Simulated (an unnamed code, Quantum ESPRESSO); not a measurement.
# Li2O (Fm-3m): modes at Γ and the response to a field, part 3 of 4

Wanted: the vibrations of Li2O (Fm-3m) at Γ, by two programs.

Quantum ESPRESSO 7.5; DFT LDA, scalar-relativistic, plane waves, GBRV ultrasoft pseudopotentials.

So far, mean static dielectric tensor (ions relaxed, fixed cell): step 7 (modes with the sum rule) 6.86. The relaxed cell has a = 4.497 Å (conventional setting).

### Step 9. Sum rules set otherwise: a sum rule for molecules or wires on a crystal

This rule also removes rotations, which suits wires and not a crystal; it is tried to see the harm.

Contents of dynmat.in:

```
&INPUT
  fildyn = 'g.dyn'
  asr    = 'one-dim'
  fileig = 'dynmat.eig'
  lperm  = .true.
/
```

On the command line:

```
$ dynmat.x -in dynmat.in > dynmat.out
```

The program printed:

```text
[banner, memory and clock lines left out]
Program DYNMAT v.7.5

     Reading Dynamical Matrix from file g.dyn
     ...Force constants read
     ...epsilon and Z* read
asr rotation axis in 1D system=    3
     Acoustic Sum Rule: || Z*(ASR) - Z*(orig)|| =    1.281081E-02
     Acoustic Sum Rule: ||dyn(ASR) - dyn(orig)||=    4.648190E-04
     A direction for q was not specified:TO-LO splitting will be absent

     Polarizability (A^3 units)
     multiply by 0.610936 for Clausius-Mossotti correction
         3.457131   -0.000000   -0.000000
         0.000000    3.457131   -0.000000
         0.000000   -0.000000    3.457131

     IR activities are in (D/A)^2/amu units

# mode   [cm-1]    [THz]      IR
    1     -0.00   -0.0000    0.0000
    2     -0.00   -0.0000    0.0000
    3      0.00    0.0000    0.0000
    4    481.59   14.4376    9.7666
    5    481.59   14.4377    9.7666
    6    481.59   14.4377    9.7666
    7    562.71   16.8697    0.0000
    8    562.72   16.8698    0.0000
    9    562.72   16.8698    0.0000

Electronic dielectric permittivity tensor (relative, adimensional)
         2.910497   -0.000000   -0.000000
         0.000000    2.910497   -0.000000
         0.000000   -0.000000    2.910498

 ... with zone-center polar mode contributions
         6.860207    0.000000    0.000000
         0.000000    6.860207   -0.000000
         0.000000   -0.000000    6.860254

[end of the log left out, with the tail of the file of modes that dynmat.x writes under the same name]
```

The program raised no error, yet the settings are not those of a careful run.

The fault: a sum rule for molecules or wires on a crystal; here no optical mode moves by more than 0.4 cm⁻¹.

Zone-centre frequencies as printed; negative means imaginary. Modes:

| mode | frequency (cm⁻¹) |
| --- | --- |
| 1 | 0 |
| 2 | 0 |
| 3 | 0 |
| 4 | 481.6 |
| 5 | 481.6 |
| 6 | 481.6 |
| 7 | 562.7 |
| 8 | 562.7 |
| 9 | 562.7 |

### Step 10. The LO-TO splitting (1 0 0)

A longitudinal polar mode sets up a macroscopic field that stiffens it; the term hangs on the direction from which q goes to zero.

Contents of dynmat.in:

```
&INPUT
  fildyn = 'g.dyn'
  asr    = 'simple'
  fileig = 'dynmat.eig'
  q(1)   = 1.0
  q(2)   = 0.0
  q(3)   = 0.0
/
```

On the command line:

```
$ dynmat.x -in dynmat.in > dynmat.out
```

The program printed:

```text
[banner, memory and clock lines left out]
Program DYNMAT v.7.5

     Reading Dynamical Matrix from file g.dyn
     ...Force constants read
     ...epsilon and Z* read

     Polarizability (A^3 units)
     multiply by 0.610936 for Clausius-Mossotti correction
         3.457131   -0.000000   -0.000000
         0.000000    3.457131   -0.000000
         0.000000   -0.000000    3.457131

     IR activities are in (D/A)^2/amu units

# mode   [cm-1]    [THz]      IR
    1     -0.00   -0.0000    0.0000
    2     -0.00   -0.0000    0.0000
    3      0.00    0.0000    0.0000
    4    481.63   14.4390    9.7666
    5    481.63   14.4390    9.7666
    6    562.34   16.8587    0.0000
    7    562.34   16.8587    0.0000
    8    562.35   16.8590    0.0000
    9    739.40   22.1666    9.7666

[end of the log left out, with the tail of the file of modes that dynmat.x writes under the same name]
```

Read from the output:

| Quantity | Value |
| --- | --- |
| highest mode moved by the LO-TO term | 739.4 cm⁻¹ |

Zone-centre frequencies as printed; negative means imaginary. Modes:

| mode | frequency (cm⁻¹) |
| --- | --- |
| 1 | 0 |
| 2 | 0 |
| 3 | 0 |
| 4 | 481.6 |
| 5 | 481.6 |
| 6 | 562.3 |
| 7 | 562.3 |
| 8 | 562.4 |
| 9 | 739.4 |

The field moves one mode, from 482 to 739 cm⁻¹; the others stay.

### Step 11. Modes along a direction of q (0 0 1)

Contents of dynmat.in:

```
&INPUT
  fildyn = 'g.dyn'
  asr    = 'simple'
  fileig = 'dynmat.eig'
  q(1)   = 0.0
  q(2)   = 0.0
  q(3)   = 1.0
/
```

On the command line:

```
$ dynmat.x -in dynmat.in > dynmat.out
```

The program printed:

```text
[banner, memory and clock lines left out]
Program DYNMAT v.7.5

     Reading Dynamical Matrix from file g.dyn
     ...Force constants read
     ...epsilon and Z* read

     Polarizability (A^3 units)
     multiply by 0.610936 for Clausius-Mossotti correction
         3.457131   -0.000000   -0.000000
         0.000000    3.457131   -0.000000
         0.000000   -0.000000    3.457131

     IR activities are in (D/A)^2/amu units

# mode   [cm-1]    [THz]      IR
    1     -0.00   -0.0000    0.0000
    2     -0.00   -0.0000    0.0000
    3      0.00    0.0000    0.0000
    4    481.63   14.4390    9.7666
    5    481.63   14.4390    9.7666
    6    562.34   16.8587    0.0000
    7    562.34   16.8587    0.0000
    8    562.35   16.8590    0.0000
    9    739.40   22.1666    9.7666

[end of the log left out, with the tail of the file of modes that dynmat.x writes under the same name]
```

Zone-centre frequencies as printed; negative means imaginary. Modes:

| mode | frequency (cm⁻¹) |
| --- | --- |
| 1 | 0 |
| 2 | 0 |
| 3 | 0 |
| 4 | 481.6 |
| 5 | 481.6 |
| 6 | 562.3 |
| 7 | 562.3 |
| 8 | 562.4 |
| 9 | 739.4 |

The field moves one mode, from 482 to 739 cm⁻¹; the others stay.

### Step 12. Modes along a direction of q (1 1 1)

Contents of dynmat.in:

```
&INPUT
  fildyn = 'g.dyn'
  asr    = 'simple'
  fileig = 'dynmat.eig'
  q(1)   = 1.0
  q(2)   = 1.0
  q(3)   = 1.0
/
```

On the command line:

```
$ dynmat.x -in dynmat.in > dynmat.out
```

The program printed:

```text
[banners, grids, parts of the stress and lines that vanish by symmetry left out]
[banner, memory and clock lines left out]
Program DYNMAT v.7.5

     Reading Dynamical Matrix from file g.dyn
     ...Force constants read
     ...epsilon and Z* read

     Polarizability (A^3 units)
     multiply by 0.610936 for Clausius-Mossotti correction
         3.457131   -0.000000   -0.000000
         0.000000    3.457131   -0.000000
         0.000000   -0.000000    3.457131

     IR activities are in (D/A)^2/amu units

# mode   [cm-1]    [THz]      IR
    1     -0.00   -0.0000    0.0000
    2     -0.00   -0.0000    0.0000
[...]
8    562.35   16.8590    0.0000
    9    739.40   22.1666    9.7666

[end of the log left out, with the tail of the file of modes that dynmat.x writes under the same name]
```

Zone-centre frequencies as printed; negative means imaginary. Modes:

| mode | frequency (cm⁻¹) |
| --- | --- |
| 1 | 0 |
| 2 | 0 |
| 3 | 0 |
| 4 | 481.6 |
| 5 | 481.6 |
| 6 | 562.3 |
| 7 | 562.3 |
| 8 | 562.4 |
| 9 | 739.4 |

The field moves one mode, from 482 to 739 cm⁻¹; the others stay.

### Step 13. The same in the unnamed code

The same cell goes through another code, with its own cutoff. The potentials differ. Its k mesh is centred on Γ.

This step: DFT LDA, scalar-relativistic, plane waves, PseudoDojo norm-conserving pseudopotentials (unnamed code).

Contents of input.yaml:

```yaml
crystal:
  lattice:
    - [1.5900156392, 0.9179959577, 2.596484666]
    - [-1.5900156392, 0.9179959577, 2.596484666]
    - [0.0, -1.8359919143, 2.5964846664]
  atoms:
    - { symbol: Li, position: [0.25, 0.25, 0.25] }
    - { symbol: Li, position: [0.75, 0.75, 0.75] }
    - { symbol: O, position: [0.0, 0.0, 0.0] }
kpoints:
  mp_grid: { grid: [12, 12, 12] }
hamiltonian:
  xc: lda
  pseudopotentials: { kind: nc, accuracy: standard }
scf:
  occupations: { method: fixed }
output:
  eigenvalues: true
phonons:
  method: dfpt
  dielectric: true
  rigid_motions: translations
```

On the command line:

```
$ dft run input.yaml --threads 8 --pin off --max-ram 16384MiB --backend cpu --events-out ev --progress --plain --runs-dir out
```

The program printed:

```text
Engine: dft, aarch64-unknown-linux-gnu
Pseudopotentials: kind: nc
Pseudopotential: Li, nc, valence charge 3, recommended cutoff 1006.821291 eV (normal), Li.nc.paw (PseudoDojo's, or run here from an input of PseudoDojo's; its table is named by hamiltonian.pseudopotentials.accuracy)
Pseudopotential: O, nc, valence charge 6, recommended cutoff 1142.878222 eV (normal), O.nc.paw (PseudoDojo's, or run here from an input of PseudoDojo's; its table is named by hamiltonian.pseudopotentials.accuracy)
Functional definition: SPW92
  exchange = slater_x
  correlation = pw_c
Crystal: 3 atoms, lattice volume = 22.739 Å³
Basis set: ecut = 1142.878222 eV, 1989 PW (Γ), exchange–correlation on 72×72×72 points (8 copies of the dense FFT grid, shifted against one another)
Bands: 10, of which v1, the nominal top of the filled ones, is band 6 counted from 1 (5 counted from 0)
Symmetry: 48 space group operations
k-points: 189 of 1728 (irreducible under 6 space group operations, time reversal used)
Non-local potential: Li, projectors of the file, l = 0: 2, l = 1: 2
Non-local potential: O, projectors of the file, l = 0: 2, l = 1: 2, l = 2: 1
Initial density: superposition of atomic densities (chi_scale 0.1, normalization cell, long waves kept (reshape's long-wave potential 0.00 eV rms))
Initial wavefunctions: pseudopotential atomic-orbital guess
Functional: x = slater, c = lda
SCF iter   1: F=—  HF=-840.379483 eV  |F-HF|=—  |Δ(HF+E_count)|=         —  Δρ=5.89e-2  dr2=4.74e-1  ethr=3.10e-3  ⟨swp⟩=4.0  Hψ=10583  notcnv=0  defer=17
preconditioner: auto → none  [insulator: Δε(μ)=5.341 eV  Ē_g=16.529 eV  n_scr=8 (ndim 8)  ℏωp=22.0 eV  f_vac=0.000  ε∞_Penn≈2.8]
SCF iter   2: F=—  HF=-840.236096 eV  |F-HF|=—  |Δ(HF+E_count)|=   1.43e-1  Δρ=2.96e-2  dr2=9.76e-2  ethr=3.10e-3  ⟨swp⟩=2.0  Hψ=3640  notcnv=0  defer=300
SCF iter   3: F=—  HF=-840.225117 eV  |F-HF|=—  |Δ(HF+E_count)|=   1.10e-2  Δρ=1.91e-2  dr2=7.28e-2  ethr=8.14e-4  ⟨swp⟩=2.0  Hψ=3044  notcnv=0  defer=360
SCF iter   4: F=—  HF=-840.206719 eV  |F-HF|=—  |Δ(HF+E_count)|=   1.84e-2  Δρ=2.32e-3  dr2=2.45e-4  ethr=6.07e-4  ⟨swp⟩=2.5  Hψ=2854  notcnv=0  defer=292
SCF iter   5: F=—  HF=-840.206673 eV  |F-HF|=—  |Δ(HF+E_count)|=   4.59e-5  Δρ=3.48e-4  dr2=3.02e-5  ethr=2.04e-6  ⟨swp⟩=2.5  Hψ=3094  notcnv=0  defer=370
SCF iter   6: F=—  HF=-840.206662 eV  |F-HF|=—  |Δ(HF+E_count)|=   1.12e-5  Δρ=6.41e-5  dr2=5.21e-7  ethr=2.52e-7  ⟨swp⟩=1.7  Hψ=2204  notcnv=0  defer=28
SCF iter   7: F=—  HF=-840.206668 eV  |F-HF|=—  |Δ(HF+E_count)|=   6.25e-6  Δρ=5.27e-6  dr2=4.09e-9  ethr=4.34e-9  ⟨swp⟩=2.3  Hψ=2308  notcnv=0
SCF iter   8: F=-840.206668 eV  HF=-840.206668 eV  |F-HF|=4.55e-13  |Δ(HF+E_count)|=  5.19e-10  Δρ=4.38e-7  dr2=8.63e-12  ethr=1.00e-12  ⟨swp⟩=5.8  Hψ=11021  notcnv=0
SCF 1 converged in 8 iterations: F = -840.206668 eV  dr2 = 8.63e-12
NSCF: frozen V_eff on 1 k-points
DFPT response loops at Γ: preconditioner auto → none (the input reference at scf.mixing.eps_inf says where Resta's filter doesn't serve); β = 0.50; Broyden in place of MSR1
SCF converged after 8 iterations
Free energy (F): -840.206668 eV
Harris-Foulkes:  -840.206668 eV  (|F-HF|=4.55e-13)
Internal energy: -840.206668 eV  (E = F + TS)
E sigma→0 (E₀):  -840.206668 eV
Fermi energy:    2.989379 eV
--- Per-component energies (eV) ---
  E_band       = -167.979136
  E_kinetic    = 588.162125
  E_local      = -581.272338  (includes V_loc(G=0)·N_el)
  E_nonlocal   = -318.912744
  E_hartree    = 194.711101
  E_xc         = -202.689527
  E_vxc        = -245.378422  (∫ρ·V_xc dr)
  E_ewald      = -520.205285
  E_smearing   = -0.000000  (= −TS)
  E_closure    = 0.000000  (closes the sum)
  Σ components = -840.206668   (vs F -840.206668, Δ=0.00e0)
--- Band table (eV; the first three rows and the last of 189) ---
  k-point 0: bands = ["-38.7434", "-38.2701", "-12.1831", "2.9894", "2.9894", "2.9894", "8.8713", "15.0649", "15.0649", "15.0649"]
  k-point 1: bands = ["-38.7338", "-38.2768", "-12.1705", "2.7335", "2.9512", "2.9512", "9.0513", "15.1154", "15.1803", "15.1803"]
  k-point 2: bands = ["-38.7062", "-38.2968", "-12.1349", "2.0954", "2.8506", "2.8506", "9.5311", "15.1877", "15.4375", "15.4375"]
  k-point 188: bands = ["-38.4867", "-38.4848", "-11.9684", "-0.0003", "2.4835", "2.4835", "12.6028", "13.5131", "15.2368", "15.2368"]
--- Phonons (Γ-DFPT): 2 representative perturbations + reference, on 189 of 1728 k-points (Σ response iterations 7) ---
  k mesh reduced under 6 symmetry operations, with k and −k counted as one. Each operation leaves every solved perturbation unchanged. A smaller set is not considered because the run solves the response to a homogeneous field
  ASR residual: 2.573e-4 → 0.000e0 eV/Å²; symmetrization residual: 4.499e-6 eV/Å²
  ASR residual per site (eV/Å²): 4.16e-5 4.16e-5 2.57e-4
  Γ frequencies (cm⁻¹): 0.00 0.00 0.00 477.41 477.41 477.41 560.25 560.25 560.25
  ε∞ (high-frequency dielectric tensor):
        2.898478     0.000000     0.000000
       -0.000000     2.898478    -0.000000
       -0.000000    -0.000000     2.898478
  ε⁰ (static dielectric tensor: ions relaxed, cell fixed):
        6.942656     0.000000    -0.000000
        0.000000     6.942656    -0.000000
       -0.000000    -0.000000     6.942656
  ε⁰ − ε∞ (ionic part):
        4.044178     0.000000    -0.000000
        0.000000     4.044178    -0.000000
       -0.000000    -0.000000     4.044178
  softest optical mode at Γ: 477.41 cm⁻¹; the repairs (sum rule, projections) moved no ω² at Γ by more than (2.44 cm⁻¹)²
  Born effective charges Z* (e; rows j = field, columns β = displacement):
    site 0:
         0.88964    0.00000   -0.00000
         0.00000    0.88964   -0.00000
         0.00000   -0.00000    0.88964
    site 1:
         0.88964   -0.00000   -0.00000
         0.00000    0.88964   -0.00000
         0.00000   -0.00000    0.88964
    site 2:
        -1.77929    0.00000    0.00000
        -0.00000   -1.77929    0.00000
        -0.00000    0.00000   -1.77929
  Z* charge neutrality: 3.026e-5 e pre-enforcement
  k-mesh period / interband length: 38.2 Å / 1.08 Å = 35.30 at k = (0.0000, -0.5000, -0.5000), direct gap 6.541 eV — 14 or more, which is no proof of convergence
  optical modes at Γ without the LO–TO term, one row a degenerate level:
      ω (cm⁻¹)  modes    IR ((D/Å)²/amu)
        477.41      3            29.4821
        560.25      3             0.0000
  optical modes at Γ + LO–TO along q̂ = [1.0000, 0.0000, 0.0000]:
      ω (cm⁻¹)  modes    IR ((D/Å)²/amu)
        477.41      2            19.6547
        560.25      3             0.0000
        738.88      1             9.8274
  optical modes at Γ + LO–TO along q̂ = [0.0000, 1.0000, 0.0000]:
      ω (cm⁻¹)  modes    IR ((D/Å)²/amu)
        477.41      2            19.6547
        560.25      3             0.0000
        738.88      1             9.8274
  optical modes at Γ + LO–TO along q̂ = [0.0000, 0.0000, 1.0000]:
      ω (cm⁻¹)  modes    IR ((D/Å)²/amu)
        477.41      2            19.6547
        560.25      3             0.0000
        738.88      1             9.8274
```

Run time: 7.5 s. Hardware: 8 threads; peak memory 0.8 GiB; 53 s of CPU time.

Read from the output:

```yaml
gap_on_the_k_mesh: 4.977 eV
sum_rule_residual_before_enforcement: 2.57e-4 eV/Å²
miss_of_the_charge_sum_rule: 3.03e-5 e
highest_optical_zone_centre_mode_no_lo_to_term: 560.2 cm⁻¹
lowest_optical_zone_centre_mode: 477.4 cm⁻¹
mean_high_frequency_dielectric_constant: 2.898
largest_born_charge_in_size_third_of_the_trace: 1.779 e
mean_static_dielectric_constant: 6.943
highest_mode_moved_by_the_lo_to_term: 738.9 cm⁻¹
```

Transverse modes. Lines of the infrared spectrum (strongest = 100):

| position (cm⁻¹) | label | IR intensity ((D/Å)²/amu), degenerate modes summed, relative |
| --- | --- | --- |
| 477 | T1u | 100 |
| 560 | T2g | 0.0 |

### Step 14. The two compared: QE GBRV and the unnamed code, PseudoDojo

Numbers from this step:

| Quantity | Value |
| --- | --- |
| root-mean-square difference | 3.33 cm⁻¹ |
| largest difference | 4.22 cm⁻¹ |

Frequencies side by side, by row:

| q (reciprocal lattice) | mode | QE GBRV (cm⁻¹) | unnamed code, PseudoDojo (cm⁻¹) |
| --- | --- | --- | --- |
| 0 0 0 | 1 | 0 | 0 |
| 0 0 0 | 2 | 0 | 0 |
| 0 0 0 | 3 | 0 | 0 |
| 0 0 0 | 4 | 481.6 | 477.4 |
| 0 0 0 | 5 | 481.6 | 477.4 |
| 0 0 0 | 6 | 481.6 | 477.4 |
| 0 0 0 | 7 | 562.3 | 560.2 |
| 0 0 0 | 8 | 562.3 | 560.2 |
| 0 0 0 | 9 | 562.4 | 560.2 |

The two runs side by side. Further quantities:

| quantity | QE GBRV | unnamed code, PseudoDojo |
| --- | --- | --- |
| mean ε∞ | 2.911 | 2.898 |
| largest Born charge in size (e; the first before, the second after the charge sum rule) | 1.778 | 1.779 |
| summed IR intensity ((D/Å)²/amu) | 29.3 | 29.48 |

At the zone centre the largest difference (acoustic modes at Γ apart) is 0.8 % of the highest mode.

(Continued in part 4 of 4.)

[Host names and launcher messages were left out of these logs when they were recorded.]

[Logs are printed without paths, hosts, clocks, repeated set-up lines and the standing remarks that a program may print on its own settings, such as how far it seeks lower states.]

[Hosts, paths, dates, database ids (printed as entryN), source tags and the programs' standing remarks are cut or masked in the printed files.]
